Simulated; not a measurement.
## Formation energy and levels of the substitutional impurity I_N in Si3N4 (P6_3/m)

Charge states of I_N in Si3N4 (P6_3/m), set against the band edges. Model: a cell of 126 host atoms with 1 N taken out and 1 I put in.

Main program and level: unnamed code; place-levels on PBEsol runs: charge-transition levels and formation energies with image-charge correction and potential alignment at the atomic sites; PAW set soft_1.

### Step 1. The starting structure

The cell holds 126 atoms: 54 Si, 71 N and 1 I. Cell: a = 13.206 Å, b = 13.206 Å, c = 8.731 Å, α = 90.0°, β = 90.0°, γ = 120.0°. It derives from Si3N4 (space group P6_3/m). Nearest the centre at fractional (0.576, 0.453, 0.583): I83 at 0.00 Å, Si101 at 1.74 Å, Si59 at 1.74 Å, Si56 at 1.74 Å, N62 at 2.78 Å, N123 at 2.82 Å, N81 at 2.82 Å, N116 at 2.82 Å.

The host's dielectric constants go in as inputs: (4.29, 4.29, 4.37) for the electrons alone, (8.29, 8.29, 8.25) with the ions, from a response run on this crystal (DFPT, PBEsol) at that run's own cell.

The cell's shortest repeat is 8.7 Å.

### Step 2. What was run first

Levels follow from differences of total energies between charge states, each relaxed by itself.

Each atom starts 0.05 Å or so off its site in a random direction: a symmetric start keeps its symmetry, and would miss off-centre moves and Jahn–Teller distortions. Forces are taken at one point at (¼, ¼, ¼). The cell holds 1 electron more than the neutral one, with a uniform background that keeps it neutral on the whole. The electron count is odd, so at least one spin is unpaired; this run locks the moment at 1 μB.

The sampling was tested on the host first: at the k-points planned (1x1x1 shifted 0.25 0.25 0.25) its energy lies 0.000 eV an atom from the dense-mesh value, under the bound of 0.02 eV set for this test; that bounds the host's error, not the defect's.

One of the inputs; charge, spin and start change from state to state.

File qm1_M1.relax/input.yaml:

```yaml
crystal:
  lattice:
    - [11.43668588, 6.60297367, 0.0]
    - [-11.43668588, 6.60297367, 0.0]
    - [0.0, 0.0, 2.91025578]
  atoms:
    - { symbol: Si, position: [0.01950046, 0.80655545, 0.75] }
    - { symbol: Si, position: [0.3528338, 0.47322211, 0.75] }
    - { symbol: Si, position: [0.68616713, 0.13988878, 0.75] }
    - { symbol: Si, position: [0.21294502, 0.01950046, 0.25] }
    - { symbol: Si, position: [0.54627835, 0.68616713, 0.25] }
    - { symbol: Si, position: [0.87961168, 0.3528338, 0.25] }
    - { symbol: Si, position: [0.13988878, 0.45372165, 0.25] }
    - { symbol: Si, position: [0.47322211, 0.12038832, 0.25] }
    - { symbol: Si, position: [0.80655545, 0.78705498, 0.25] }
    - { symbol: Si, position: [0.19344455, 0.21294502, 0.75] }
    - { symbol: Si, position: [0.52677789, 0.87961168, 0.75] }
    - { symbol: Si, position: [0.86011122, 0.54627835, 0.75] }
    - { symbol: Si, position: [0.12038832, 0.6471662, 0.75] }
    - { symbol: Si, position: [0.45372165, 0.31383287, 0.75] }
    - { symbol: Si, position: [0.78705498, 0.98049954, 0.75] }
    - { symbol: Si, position: [0.31383287, 0.86011122, 0.25] }
    - { symbol: Si, position: [0.6471662, 0.52677789, 0.25] }
    - { symbol: Si, position: [0.98049954, 0.19344455, 0.25] }
    - { symbol: "N", position: [0.0, 0.66666667, 0.75] }
    - { symbol: "N", position: [0.33333333, 0.33333333, 0.75] }
    - { symbol: "N", position: [0.66666667, 0.0, 0.75] }
    - { symbol: "N", position: [0.0, 0.33333333, 0.25] }
    - { symbol: "N", position: [0.33333333, 0.0, 0.25] }
    - { symbol: "N", position: [0.66666667, 0.66666667, 0.25] }
    - { symbol: "N", position: [0.21345843, 0.45653274, 0.75] }
    - { symbol: "N", position: [0.54679176, 0.12319941, 0.75] }
    - { symbol: "N", position: [0.8801251, 0.78986608, 0.75] }
    - { symbol: "N", position: [0.09025902, 0.8801251, 0.25] }
    - { symbol: "N", position: [0.42359235, 0.54679176, 0.25] }
    - { symbol: "N", position: [0.75692569, 0.21345843, 0.25] }
    - { symbol: "N", position: [0.12319941, 0.57640765, 0.25] }
    - { symbol: "N", position: [0.45653274, 0.24307431, 0.25] }
    - { symbol: "N", position: [0.78986608, 0.90974098, 0.25] }
    - { symbol: "N", position: [0.21013392, 0.09025902, 0.75] }
    - { symbol: "N", position: [0.54346726, 0.75692569, 0.75] }
    - { symbol: "N", position: [0.87680059, 0.42359235, 0.75] }
    - { symbol: "N", position: [0.1198749, 0.21013392, 0.25] }
    - { symbol: "N", position: [0.45320824, 0.87680059, 0.25] }
    - { symbol: "N", position: [0.78654157, 0.54346726, 0.25] }
    - { symbol: "N", position: [0.24307431, 0.78654157, 0.75] }
    - { symbol: "N", position: [0.57640765, 0.45320824, 0.75] }
    - { symbol: "N", position: [0.90974098, 0.1198749, 0.75] }
  supercell: [1, 1, 3]
  defects: [{ substitution: { at: 82, symbol: I } }]
total_charge: -1
basis:
  ecutwfc: 420
  xc_grid: 2
hamiltonian:
  xc: pbesol
  pseudopotentials: { kind: paw, paw: { folder: soft_1 }, xc_functional: pbe }
kpoints:
  mp_grid: { grid: [1, 1, 1], shift: [0.25, 0.25, 0.25] }
magnetization:
  spin_polarized: true
  initial_magnetization: 1
  spin_locking: { lock_magnetization: hard }
scf:
  occupations: { method: fixed }
  max_iter: 100
output:
  forces: true
  charged_corrections: { epsilon: [4.29, 4.29, 4.37], static_epsilon: [8.29, 8.29, 8.25] }
relax:
  f_tol: 0.02
  max_steps: 80
  random_displacement: { amplitude: 0.05, seed: 1759 }
checkpoint:
  write: "../qm1_M1.relax.run"
  compress: false
  write_wavefunctions: true
  write_every: 100000
```

The run is started by

```console
$ dft run input.yaml --threads 4 --pin off --max-ram 15073MiB --backend cpu --events-out ev --progress --plain --runs-dir out
```

The relaxed structure is kept and the sampling changed to a 2×2×2 shifted mesh.

The run of this state that the levels use, under PBEsol:

File qm1_M1.point/input.yaml:

```yaml
crystal:
  checkpoint: "../qm1_M1.relax.run"
  host: checkpoint
total_charge: -1
basis:
  ecutwfc: 420
  xc_grid: 2
hamiltonian:
  xc: pbesol
  pseudopotentials: { kind: paw, paw: { folder: soft_1 }, xc_functional: pbe }
kpoints:
  mp_grid: { grid: [2, 2, 2], shift: [0.5, 0.5, 0.5] }
magnetization:
  spin_polarized: true
  initial_magnetization: 1
  spin_locking: { lock_magnetization: hard }
scf:
  occupations: { method: fermi_dirac, width: 0.01 }
  max_iter: 100
output:
  forces: true
  eigenvalues: true
  charged_corrections:
    epsilon: [4.29, 4.29, 4.37]
    static_epsilon: [8.29, 8.29, 8.25]
    defect_position: [0.576408, 0.453208, 0.583333]
  eigenstates: { localisation: true }
  populations: true
  efg: {}
checkpoint:
  read: "../qm1_M1.relax.run"
  write: "../qm1_M1.point.run"
  compress: false
  write_wavefunctions: false
  write_every: 100000
```

Relaxations under PBEsol at one point at (¼, ¼, ¼); times on 4 threads of Arm Neoverse V1, shared host:

```tsv
charge	moment (μB)	occupations	outcome	steps	largest displacement against the far atoms (Å)	time
−1	1	fixed	converged	14	0.81	16 min
0	0	fixed	converged	18	0.92	8.5 min
+1	1	fixed	converged	13	0.97	12 min
+2	0	fixed	converged	13	1.01	6 min
```

Single points under PBEsol at a 2×2×2 shifted mesh; times on 4 threads of Arm Neoverse V1, shared host:

```tsv
charge	moment (μB)	occupations	outcome	time
−1	1	fermi-dirac	converged	8.2 min
0	0	fermi-dirac	converged	3.7 min
+1	1	fermi-dirac	converged	8 min
+2	0	fermi-dirac	converged	3.7 min
```

Distances (Å) from I83 to the nearest atoms after relaxation with PBEsol:

```tsv
charge	moment (μB)	1.	2.	3.	4.	5.	6.
−1	1	Si 2.47	Si 2.51	Si 2.61	N 2.85	N 2.87	N 2.91
0	0	Si 2.37	Si 2.52	Si 2.61	N 2.77	N 2.81	N 2.84
+1	1	Si 2.37	Si 2.52	Si 2.56	N 2.73	N 2.79	N 2.85
+2	0	Si 2.40	Si 2.40	Si 2.59	N 2.70	N 2.70	N 2.90
```

### Step 3. Levels against the band edges, PBEsol

A charged cell interacts with its images and the background, and its potential has another zero than the host's. place-levels removes the first by a point-charge model, screened by the static dielectric constant since the ions have relaxed around the charge, and the second by comparing potentials at atoms far from the defect.

The host is a run of the defect-free crystal in the same cutoffs, grids and k-points, so that basis and sampling errors cancel in part in the differences. Its band edges come from a run of the primitive cell that searches the zone for them. The host is run in a cell of 42 atoms on a matching mesh. Chemical potentials are energies per atom of N (N2 molecule) and I (solid I2 (Cmce)), run with the same functional and cutoff.

File levels.point.yaml:

```yaml
host:
  run: host.point.run
  levels_from: { run: edges.point.run }
states: [qm1_M1.point.run, q0.point.run, qp1_M1.point.run, qp2.point.run]
geometry_from:
  qm1_M1.point.run: qm1_M1.relax.run
  q0.point.run: q0.relax.run
  qp1_M1.point.run: qp1_M1.relax.run
  qp2.point.run: qp2.relax.run
  host.point.run: host.relax.run
chemical_potentials:
  "N":
    energy: -378.476431
    dataset: "<sha256 of the dataset>"
  I:
    energy: -7432.38568
    dataset: "<sha256 of the dataset>"
epsilon: [4.29, 4.29, 4.37]
static_epsilon: [8.29, 8.29, 8.25]
vertical:
  - { from: qm1_M1.point.run, to: qm1_M1.point_neutral.run }
  - { from: qp1_M1.point.run, to: qp1_M1.point_neutral.run }
  - { from: qp2.point.run, to: qp2.point_neutral.run }
```

The run is started by

```console
$ dft place-levels levels.point.yaml -- --threads 4 --pin off --max-ram 15073MiB
```

Numbers of over 12 decimals in the logs are rounded to 6 here.

What it wrote:

```text
[... repeated set-up lines and file paths are left out, and long positions are rounded to six places ...]
(+2/+1) 2.551 eV above the valence edge, 1.635 eV under the conduction edge
(+1/0) 2.632 eV above the valence edge, 1.554 eV under the conduction edge
(0/-1) 3.931 eV above the valence edge, 0.255 eV under the conduction edge
formation energy of charge +2: +5.704 eV with the Fermi level at the valence edge
formation energy of charge +1: +8.255 eV with the Fermi level at the valence edge
formation energy of charge 0: +10.888 eV with the Fermi level at the valence edge
formation energy of charge -1: +14.819 eV with the Fermi level at the valence edge
vertical -1 to 0: no energy, since no alignment is typed
  the change from vertical[0].from (qm1_M1.point.run) to vertical[0].to (qm1_M1.point_neutral.run): by its spins about the atoms it stands at 0.682 0.552 0.905, with an rms radius of about 2.7 Å (1.5 1.4 1.7 Å across the planes of the cell's vectors); [...]
vertical +1 to 0: no energy, since no alignment is typed
  the change from vertical[1].from (qp1_M1.point.run) to vertical[1].to (qp1_M1.point_neutral.run): by its spins about the atoms it stands at 0.672 0.544 0.256, with an rms radius of about 2.6 Å (1.5 1.4 1.6 Å across the planes of the cell's vectors); [...]
vertical +2 to 0: no energy, since no alignment is typed
  the change from vertical[2].from (qp2.point.run) to vertical[2].to (qp2.point_neutral.run): by its potential at epsilon [4.29, 4.29, 4.37] it stands at 0.625 0.465 0.583, with an rms radius of about 4.3 Å (2.2 2.7 2.4 Å across the planes of the cell's [...]
  edges by pbesol of host.levels_from (edges.point.run), its mesh sampled to repeats of 26.19 Å (the valence edge +0.130 eV and the conduction edge -0.336 eV from those of the host's own run), gap 4.186 eV; the host is sampled to repeats of 26.41 Å
  the defect's cells are sampled to repeats of 26.41 Å, like sampling
  charge +2: -68028.8377 eV with its correction of +1.382 eV, at epsilon [8.29, 8.29, 8.25], aligned at sites: +0.2545 eV, mean over 93 atomic sites at or beyond 4.37 Å from the defect at [0.5764, 0.4532, 0.5833], with +0.054161 for the charge's moments and [...]
  charge +1: -68018.1647 eV with its correction of +0.519 eV, at epsilon [8.29, 8.29, 8.25], aligned at sites: +0.3011 eV, mean over 93 atomic sites at or beyond 4.37 Å from the defect at [0.5764, 0.4532, 0.5833], with +0.076616 for the charge's moments and [...]
  charge 0: +0.000 eV for its dipole among its images, +0.018 omitted
  charge -1: -67995.3574 eV with its correction of -0.193 eV, at epsilon [8.29, 8.29, 8.25], aligned at sites: +0.4110 eV, mean over 93 atomic sites at or beyond 4.37 Å from the defect at [0.5764, 0.4532, 0.5833], with +0.120730 for the charge's moments and [...]
  of states[3] (qp2.point.run): it parts from the run at its places by a charge that spreads by about 2.4 Å along one vector (1.5 Å or more is wide), by its potential at epsilon [4.29, 4.29, 4.37], taken for that of held ions (one typed too small widens it), [...]
  of states[2] (qp1_M1.point.run): it parts from the run at its places by a charge that spreads by about 1.6 Å along one vector (1.5 Å or more is wide), by the spins about the atoms, where the cell does not tell a trapped carrier from a band state. [...]
  of states[0] (qm1_M1.point.run): it parts from the run at its places by a charge that spreads by about 1.7 Å along one vector (1.5 Å or more is wide), by the spins about the atoms, where the cell does not tell a trapped carrier from a band state. [...]
  of vertical[0].from (qm1_M1.point.run): stability_check_not_made; [...]
  of vertical[1].from (qp1_M1.point.run): stability_check_not_made; [...]
  of vertical[2].from (qp2.point.run): it parts from the run at its places by a charge that spreads by about 2.4 Å along one vector (1.5 Å or more is wide), by its potential at epsilon [4.29, 4.29, 4.37], taken for that of held ions (one typed too small [...]
  vertical[2].to (qp2.point_neutral.run): levels filled in part (TS 0.018 eV): its energy is of no whole electron's
```

The job ended after 0.71 s (4 threads of Arm Neoverse V1, shared host).

Levels between the charges placed, in eV above the valence top:

```tsv
	gap (eV)	(+2/+1)	(+1/0)	(0/−1)
PBEsol	4.19	2.55	2.63	3.93
```

Corrections by state:

```tsv
charge	moment (μB)	image terms and alignment (eV)	band filling (eV)	ε used	over the lowest of its charge, as the program ranks them, band filling apart (eV)
+2	0.0	1.382	-	principal values (8.25, 8.29, 8.29)	0.000
+1	1.0	0.519	-	principal values (8.25, 8.29, 8.29)	0.000
0	0.0	0.000	-	-	0.000
−1	1.0	-0.193	-	principal values (8.25, 8.29, 8.29)	0.000
```

The charged structures listed were also run neutral, and place-levels reads from each pair, by the potential or the spins, how wide the charge is by which they differ; that can be the carrier of either run.

```tsv
charge	rms radius (Å)	spread where it is widest against the cell (Å)	wide from (Å)	reading
+2	4.3	2.43	1.51	wide
+1	2.6	1.64	1.51	wide
−1	2.7	1.67	1.51	wide
```

The neutral runs of these pairs need not share the spin of the lowest neutral state, and very wide values only mean spread over the cell.

From the program's caveats on the states, each cut to its opening words:

- charge +2: it parts from the run at its places by a charge that spreads by about 2.4 Å along one vector (1.5 Å or more is wide), by its potential at epsilon [4.29, 4.29, [...]
- charge +2: the far atoms show a dipole or second moment of the defect's charge, for which the correction takes or leaves out 0.108 eV: further moments aren't read, and [...]
- charge +1 (1 μB): it parts from the run at its places by a charge that spreads by about 1.6 Å along one vector (1.5 Å or more is wide), by the spins about the atoms, where the [...]
- charge +1 (1 μB): the far atoms show a dipole or second moment of the defect's charge, for which the correction takes or leaves out 0.077 eV: further moments aren't read, and [...]
- charge +1 (1 μB), −1 (1 μB): flagged: stability check not made
- charge −1 (1 μB): it parts from the run at its places by a charge that spreads by about 1.7 Å along one vector (1.5 Å or more is wide), by the spins about the atoms, where the [...]
- charge −1 (1 μB): the far atoms show a dipole or second moment of the defect's charge, for which the correction takes or leaves out 0.121 eV: further moments aren't read, and [...]

The host's formation energy from the elements is -1.218 eV per atom; it sets how far the chemical potentials can move.

Limit set by the element alone; other compounds of these elements are not counted. Chemical potentials from the elements' reference states: N 0.00 eV, Si -2.84 eV, I 0.00 eV. Formation energy by charge state (N-rich; gap 4.19 eV):

```tsv
charge	at valence top (eV)	at conduction bottom (eV)	correction included (eV)
+2	5.70	14.08	1.38
+1	8.26	12.44	0.52
0	10.89	10.89	0.00
−1	14.82	10.63	-0.19
```

(Fermi level (eV), lowest formation energy (eV)): (0.00, 5.70), (0.38, 6.46), (0.76, 7.22), (1.14, 7.99), (1.52, 8.75), (1.90, 9.51), (2.28, 10.27), (2.67, 10.89), (3.05, 10.89), (3.43, 10.89), (3.81, 10.89), (4.19, 10.63)

Limit set by the element alone; other compounds of these elements are not counted. Chemical potentials from the elements' reference states: Si 0.00 eV, N -2.13 eV, I 0.00 eV. Formation energies (Si-rich), with the Fermi level at the valence top and at the conduction bottom (gap 4.19 eV):

```tsv
charge	at valence top (eV)	at conduction bottom (eV)	correction included (eV)
+2	3.57	11.95	1.38
+1	6.12	10.31	0.52
0	8.76	8.76	0.00
−1	12.69	8.50	-0.19
```

(Fermi level (eV), lowest formation energy (eV)): (0.00, 3.57), (0.38, 4.33), (0.76, 5.09), (1.14, 5.85), (1.52, 6.61), (1.90, 7.38), (2.28, 8.14), (2.67, 8.76), (3.05, 8.76), (3.43, 8.76), (3.81, 8.76), (4.19, 8.50)

### Step 4. Effect of the sampling

The relaxations' own energies give the levels at their sampling, for comparison.

File levels.relax_mesh.yaml:

```yaml
host:
  run: host.relax.run
  levels_from: { run: edges.relax.run }
states: [qm1_M1.relax.run, q0.relax.run, qp1_M1.relax.run, qp2.relax.run]
chemical_potentials:
  "N":
    energy: -378.476431
    dataset: "<sha256 of the dataset>"
  I:
    energy: -7432.38568
    dataset: "<sha256 of the dataset>"
```

The run is started by

```console
$ dft place-levels levels.relax_mesh.yaml -- --threads 4 --pin off --max-ram 15073MiB
```

What it wrote:

```text
(+2/+1) 2.553 eV above the valence edge, 1.634 eV under the conduction edge
(+1/0) 2.634 eV above the valence edge, 1.553 eV under the conduction edge
(0/-1) 3.933 eV above the valence edge, 0.253 eV under the conduction edge
formation energy of charge +2: +5.704 eV with the Fermi level at the valence edge
formation energy of charge +1: +8.256 eV with the Fermi level at the valence edge
formation energy of charge 0: +10.890 eV with the Fermi level at the valence edge
formation energy of charge -1: +14.823 eV with the Fermi level at the valence edge
  edges by pbesol of host.levels_from (edges.relax.run), its mesh sampled to repeats of 26.19 Å (the valence edge +0.231 eV and the conduction edge -0.359 eV from those of the host's own run), gap 4.186 eV; the host is sampled to repeats of 15.83 Å
[... the lines on each state left out ...]
```

It took 0.24 s on 4 threads.

Levels between neighbouring charges, in eV above the valence top:

```tsv
	gap (eV)	(+2/+1)	(+1/0)	(0/−1)
one point at (¼, ¼, ¼)	4.19	2.55	2.63	3.93
a 2×2×2 shifted mesh	4.19	2.55	2.63	3.93
```

Going from one point at (¼, ¼, ¼) to a 2×2×2 shifted mesh moves the levels that carry no band-filling term by up to 0.00 eV and formation energies against the elements by up to 0.00 eV.

### Step 5. Results

```yaml
gap_of_the_host: 4.19 eV (PBEsol)
level_plus_2_plus_1: 2.55 eV above the valence top
level_plus_1_over_0: 2.63 eV above the valence top
level_0_minus_1: 3.93 eV above the valence top
lowest_of_the_charges_placed_just_above_the_valence_top_0p02_ev: +2
lowest_of_the_charges_placed_just_below_the_conduction_bottom_0p02_ev: −1
lowest_formation_energy_at_mid_gap_of_the_charges_run_n_rich: 9.89 eV
lowest_formation_energy_at_mid_gap_of_the_charges_run_si_rich: 7.76 eV
```

**Reading.** Of the charges placed (−1, 0, +1 and +2), the lowest changes at 2.55 eV (+2/+1), 2.63 eV (+1/0) and 3.93 eV (0/−1) above the valence top, in a gap of 4.19 eV. Charges above +2 and below −1 were not placed, so these runs say nothing of levels that involve them. States placed: +2 at 0 μB; +1 at 1 μB; 0 at 0 μB; −1 at 1 μB. Other spin states or structures, where not listed, weren't placed. At charge +2 the atom put in ends up to 1.0 Å from its starting place, so the name tells the start alone and the levels can join different sites. I is taken at its element; compounds, which aren't counted here, bound the chemical potentials and would shift these formation energies. Going from one point at (¼, ¼, ¼) to a 2×2×2 shifted mesh moves the levels that carry no band-filling term by up to 0.00 eV and formation energies against the elements by up to 0.00 eV. Keep in mind: the images are only 8.7 Å apart; PBEsol makes the gap too small and tends to spread out bound carriers; where a gas molecule sets a chemical potential or the host's formation energy, its binding is uncorrected; spin–orbit coupling, which can matter with heavy atoms, is left out.

[Logs are printed without paths, hosts, clocks, repeated set-up lines and the standing remarks that a program may print on its own settings, such as how far it seeks lower states.]

[Hosts, paths, dates, database ids (printed as entryN), source tags and the programs' standing remarks are cut or masked in the printed files.]

[Where a table of states has a column of steps, it counts the stored structures, which are thinned; the runs took as many ionic steps or more.]

[A defect's name tells the site on which it was built; relaxed atoms can leave that site.]

[For some hosts the program warned that the k-mesh of the response run may be too coarse for force constants and the static dielectric constant; such warnings are not shown here.]
